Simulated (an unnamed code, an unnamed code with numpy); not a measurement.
# GaN: band edges against volume, part 3 of 3

How do the gap and the masses of GaN follow its volume? The cell was relaxed beforehand at this level; its volume lies 0.6 % under that of the starting entry.

unnamed code; DFT r2SCAN, spin-orbit coupling, plane waves, PAW; PAW set soft_1.

So far, gap on the ground-state mesh (eV): step 2 (tighter thresholds) 2.17; step 10 (band edges, V/V0 = 0.96) 2.44; step 12 (band edges, V/V0 = 1.04) 1.90; step 14 (band edges, V/V0 = 0.94) 2.58; step 16 (band edges, V/V0 = 1.06) 1.78.

### Step 18. Band edges, V/V0 = 0.91

input.yaml

```yaml
crystal:
  lattice:
    - [0.0, 2.1792801492, 2.1792801492]
    - [2.1792801492, 0.0, 2.1792801492]
    - [2.1792801492, 2.1792801492, 0.0]
  atoms:
    - { symbol: Ga, position: [0.0, 0.0, 0.0] }
    - { symbol: "N", position: [0.25, 0.25, 0.25] }
kpoints:
  mp_grid: { grid: [8, 8, 8] }
hamiltonian:
  xc: r2scan
  pseudopotentials: { kind: paw_fr, paw: { folder: soft_1 } }
scf:
  occupations: { method: gaussian, width: 0.01 }
  n_extra_bands: 16
output:
  eigenvalues: true
  eigenstates:
    kpoints:
      - [0.0, 0.0, 0.0]
      - [0.0, 0.002774746, 0.002774746]
      - [0.002774746, 0.0, 0.002774746]
      - [0.002774746, 0.002774746, 0.0]
      - [0.001962041, 0.001962041, 0.003924083]
      - [-0.001962041, 0.001962041, 0.0]
      - [0.001962041, 0.003924083, 0.001962041]
      - [-0.001962041, 0.0, 0.001962041]
      [... 98 more points cut here ...]
basis:
  ecutwfc: 600.0
magnetization:
  noncollinear: true
  spin_orbit: true
checkpoint:
  read: start.run
  write: ck
  compress: false
  write_wavefunctions: false
  write_every: 100000
```

Run with:

```console
$ dft run input.yaml --threads 4 --pin off --max-ram 9216MiB --backend cpu --events-out ev --progress --plain --runs-dir out
```

Numbers of over 12 decimals in the logs are rounded to 6 here.

The program printed:

```text
[...]
Crystal: 2 atoms, lattice volume = 20.700 Å³
Basis set: ecut = 600 eV, 701 PW (Γ), exchange–correlation on 100×100×100 points (64 copies of the dense FFT grid, shifted against one another)
Bands: 34, of which v1, the nominal top of the filled ones, is band 18 counted from 1 (17 counted from 0)
Symmetry: 24 space group operations + 24 with time reversal
[...]
k-point 0: bands = [... 14 lower, 10.9687, 10.9687, 10.9687, 10.9687, 13.7712, 13.7712, 22.4393, 22.4393, ... 12 higher]
  k-point 1: bands = [... 14 lower, 10.7741, 10.7741, 10.7763, 10.7868, 14.8708, 14.8708, 21.9277, 21.9277, ... 12 higher]
  k-point 2: bands = [... 14 lower, 10.3513, 10.3513, 10.3588, 10.3732, 16.1823, 16.1823, 21.0747, 21.0747, ... 12 higher]
  k-point 28: bands = [... 14 lower, 6.6726, 6.6962, 6.7462, 6.7731, 17.9097, 17.9135, 21.2052, 21.2151, ... 12 higher]
[key lines of the parts left out:]
SCF converged after 2 iterations
Magnetization: |M| = 0.0000 μB,  M = (+0.0000, +0.0000, +0.0000) μB
Free energy (F): -4173.751045 eV
Fermi energy:    12.369972 eV
```

It took 19 s on 4 threads of Intel Xeon at 2.50GHz (Skylake/Cascade Lake), shared host; peak memory 0.52 GiB.

Principal masses from central differences at 0.008 and 0.03 1/Å; none where several bands meet, where no mass tensor could be fitted or where the gap at the point is too small for a parabola. Band extrema:

| band | point | k1 | k2 | k3 | valleys in the zone | degeneracy | E - E_VBM (eV) | direct gap there (eV) | m1 (m_e) | m2 (m_e) | m3 (m_e) | DOS mass of one valley (m_e) | conductivity mass (m_e) | non-parabolicity (1/eV) |
| --- | --- | --- | --- | --- | --- | --- | --- | --- | --- | --- | --- | --- | --- | --- |
| conduction | Γ | 0 | 0 | 0 | 1 | 2 | 2.802 | 2.802 | 0.212 | 0.212 | 0.212 | 0.212 | 0.212 | - |
| valence | Γ | 0 | 0 | 0 | 1 | 4 | 0 | 2.802 | - | - | - | - | - | - |

The gap is 2.802 eV, +635 meV against the first member of the series.

### Step 19. Cell, V/V0 = 0.88

The cell differs from the one that the last finished run ended in (a 3.082 → 3.048 Å, b 3.082 → 3.048 Å, c 3.082 → 3.048 Å).

input.yaml, the sections that differ from step 18:

```yaml
crystal:
  lattice:
    - [0.0, 2.1550639209, 2.1550639209]
    - [2.1550639209, 0.0, 2.1550639209]
    - [2.1550639209, 2.1550639209, 0.0]
  atoms:
    - { symbol: Ga, position: [0.0, 0.0, 0.0] }
    - { symbol: "N", position: [0.25, 0.25, 0.25] }
scf:
  occupations: { method: gaussian, width: 0.02 }
output:
  forces: true
  stress: true
  eigenvalues: true
# kpoints, hamiltonian, basis, magnetization: as in step 18
# checkpoint: removed
```

The program printed:

```text
[...]
Crystal: 2 atoms, lattice volume = 20.018 Å³
Basis set: ecut = 600 eV, 645 PW (Γ), exchange–correlation on 100×100×100 points (64 copies of the dense FFT grid, shifted against one another)
Bands: 26, of which v1, the nominal top of the filled ones, is band 18 counted from 1 (17 counted from 0)
[...]
k-point 1: bands = [... 14 lower, 11.3432, 11.3432, 11.3439, 11.3552, 15.6547, 15.6547, 22.7267, 22.7267, ... 4 higher]
  k-point 2: bands = [... 14 lower, 10.9020, 10.9020, 10.9080, 10.9237, 16.9798, 16.9798, 21.8560, 21.8560, ... 4 higher]
  k-point 28: bands = [... 14 lower, 7.0628, 7.1067, 7.1493, 7.1560, 18.5554, 18.5577, 22.1612, 22.1711, ... 4 higher]
[key lines of the parts left out:]
SCF converged after 8 iterations
Magnetization: |M| = 0.0000 μB,  M = (+0.0000, +0.0000, +0.0000) μB
Free energy (F): -4173.633308 eV
Fermi energy:    13.058404 eV
P = ⅓ Tr σ = 32.9342 GPa (329.342 kbar)
```

Run time: 10 s. Hardware: 4 threads; peak memory 0.53 GiB.

The pressure is 32.93 GPa.

The run ends at a pressure of 32.93 GPa.

### Step 20. Band edges, V/V0 = 0.88

input.yaml, the sections that differ from step 19:

```yaml
scf:
  occupations: { method: gaussian, width: 0.01 }
  n_extra_bands: 16
output:
  eigenvalues: true
  eigenstates:
    kpoints:
      - [0.0, 0.0, 0.0]
      - [0.0, 0.002743913, 0.002743913]
      - [0.002743913, 0.0, 0.002743913]
      - [0.002743913, 0.002743913, 0.0]
      - [0.001940239, 0.001940239, 0.003880478]
      - [-0.001940239, 0.001940239, 0.0]
      - [0.001940239, 0.003880478, 0.001940239]
      - [-0.001940239, 0.0, 0.001940239]
      [... 98 more points cut here ...]
checkpoint:
  read: start.run
  write: ck
  compress: false
  write_wavefunctions: false
  write_every: 100000
# crystal, kpoints, hamiltonian, basis, magnetization: as in step 19
```

The program printed:

```text
[...]
Crystal: 2 atoms, lattice volume = 20.018 Å³
Basis set: ecut = 600 eV, 645 PW (Γ), exchange–correlation on 100×100×100 points (64 copies of the dense FFT grid, shifted against one another)
Bands: 34, of which v1, the nominal top of the filled ones, is band 18 counted from 1 (17 counted from 0)
Symmetry: 24 space group operations + 24 with time reversal
[...]
k-point 0: bands = [... 14 lower, 11.5450, 11.5450, 11.5450, 11.5450, 14.5717, 14.5717, 23.2374, 23.2374, ... 12 higher]
  k-point 1: bands = [... 14 lower, 11.3433, 11.3433, 11.3439, 11.3552, 15.6547, 15.6547, 22.7267, 22.7267, ... 12 higher]
  k-point 2: bands = [... 14 lower, 10.9020, 10.9020, 10.9080, 10.9237, 16.9798, 16.9798, 21.8560, 21.8560, ... 12 higher]
  k-point 28: bands = [... 14 lower, 7.0628, 7.1067, 7.1494, 7.1560, 18.5554, 18.5578, 22.1612, 22.1711, ... 12 higher]
[key lines of the parts left out:]
SCF converged after 2 iterations
Magnetization: |M| = 0.0000 μB,  M = (+0.0000, +0.0000, +0.0000) μB
Free energy (F): -4173.633308 eV
Fermi energy:    13.058381 eV
```

Run time: 23 s. Hardware: 4 threads; peak memory 0.52 GiB.

Principal masses from central differences at 0.008 and 0.03 1/Å; none where several bands meet, where no mass tensor could be fitted or where the gap at the point is too small for a parabola. Band extrema:

| band | point | k1 | k2 | k3 | valleys in the zone | degeneracy | E - E_VBM (eV) | direct gap there (eV) | m1 (m_e) | m2 (m_e) | m3 (m_e) | DOS mass of one valley (m_e) | conductivity mass (m_e) | non-parabolicity (1/eV) |
| --- | --- | --- | --- | --- | --- | --- | --- | --- | --- | --- | --- | --- | --- | --- |
| conduction | Γ | 0 | 0 | 0 | 1 | 2 | 3.027 | 3.027 | 0.226 | 0.226 | 0.226 | 0.226 | 0.226 | - |
| valence | Γ | 0 | 0 | 0 | 1 | 4 | 0 | 3.027 | - | - | - | - | - | - |

The gap is 3.027 eV, +859 meV against the first member of the series.

### Step 21. The series

This step: DFT r2SCAN, spin-orbit coupling, plane waves, PAW; PAW set soft_1 (unnamed code with numpy post-processing).

Volume imposed; symmetry fixes shape and sites; hole masses are thermal values and scatter by a few per cent. Series, by row:

| V/V0 | strain of the first free axis | strain of the second free axis | pressure (GPa) | volume (Å³/atom) | gap (eV) | VBM | CBM | electron conductivity mass (m_e) | hole conductivity mass (m_e) | next valence level below the top (eV) |
| --- | --- | --- | --- | --- | --- | --- | --- | --- | --- | --- |
| 0.88 | - | - | 32.93 | 10.01 | 3.027 | Γ | Γ | 0.226 | 0.932 | 0.004 |
| 0.91 | - | - | 22.63 | 10.35 | 2.802 | Γ | Γ | 0.212 | 0.949 | 0.0058 |
| 0.94 | - | - | 13.86 | 10.69 | 2.584 | Γ | Γ | 0.198 | 0.968 | 0.0075 |
| 0.96 | - | - | 8.74 | 10.92 | 2.443 | Γ | Γ | 0.189 | 0.979 | 0.0085 |
| 0.98 | - | - | 4.14 | 11.15 | 2.304 | Γ | Γ | 0.18 | 0.99 | 0.0094 |
| 1 | - | - | 0 | 11.37 | 2.167 | Γ | Γ | 0.171 | 1 | 0.0103 |
| 1.02 | - | - | -3.72 | 11.6 | 2.034 | Γ | Γ | 0.163 | 1.01 | 0.0111 |
| 1.04 | - | - | -7.06 | 11.83 | 1.903 | Γ | Γ | 0.154 | 1.02 | 0.0119 |
| 1.06 | - | - | -10.07 | 12.06 | 1.775 | Γ | Γ | 0.145 | 1.03 | 0.0126 |

### Step 22. What came out

* V/V0 = 0.88: gap 3.027 eV, electron conductivity mass 0.226 mₑ, pressure 32.9 GPa
* V/V0 = 0.91: gap 2.802 eV, electron conductivity mass 0.212 mₑ, pressure 22.6 GPa
* V/V0 = 0.94: gap 2.584 eV, electron conductivity mass 0.198 mₑ, pressure 13.9 GPa
* V/V0 = 0.96: gap 2.443 eV, electron conductivity mass 0.189 mₑ, pressure 8.7 GPa
* V/V0 = 0.98: gap 2.304 eV, electron conductivity mass 0.18 mₑ, pressure 4.1 GPa
* V/V0 = 1: gap 2.167 eV, electron conductivity mass 0.171 mₑ, pressure 0.0 GPa
* V/V0 = 1.02: gap 2.034 eV, electron conductivity mass 0.163 mₑ, pressure -3.7 GPa
* V/V0 = 1.04: gap 1.903 eV, electron conductivity mass 0.154 mₑ, pressure -7.1 GPa
* V/V0 = 1.06: gap 1.775 eV, electron conductivity mass 0.145 mₑ, pressure -10.1 GPa

In words: A parabola through the 5 volumes nearest rest with the conduction minimum at Γ gives dE_g/dlnV = -6.74 eV at V/V0 = 1, and the pressures give a bulk modulus of 197 GPa there, so the gap moves by 34 meV/GPa. The structure type is kept, and no dislocations or phase changes relieve the strain. Masses in the series are curvatures where the edge is a single band and thermal averages where it is degenerate or crowded, so they are not all alike in kind. Semilocal functionals usually give gaps that are too small, and light masses that are too light along with them. The PAW files were made for PBE, whichever functional acts on the valence electrons.

[Launcher and loader lines and one remark on files are left out of these logs.]

[Logs are printed without paths, hosts, clocks, repeated set-up lines and the standing remarks that a program may print on its own settings, such as how far it seeks lower states.]

[Hosts, paths, dates, database ids (printed as entryN), source tags and the programs' standing remarks are cut or masked in the printed files.]
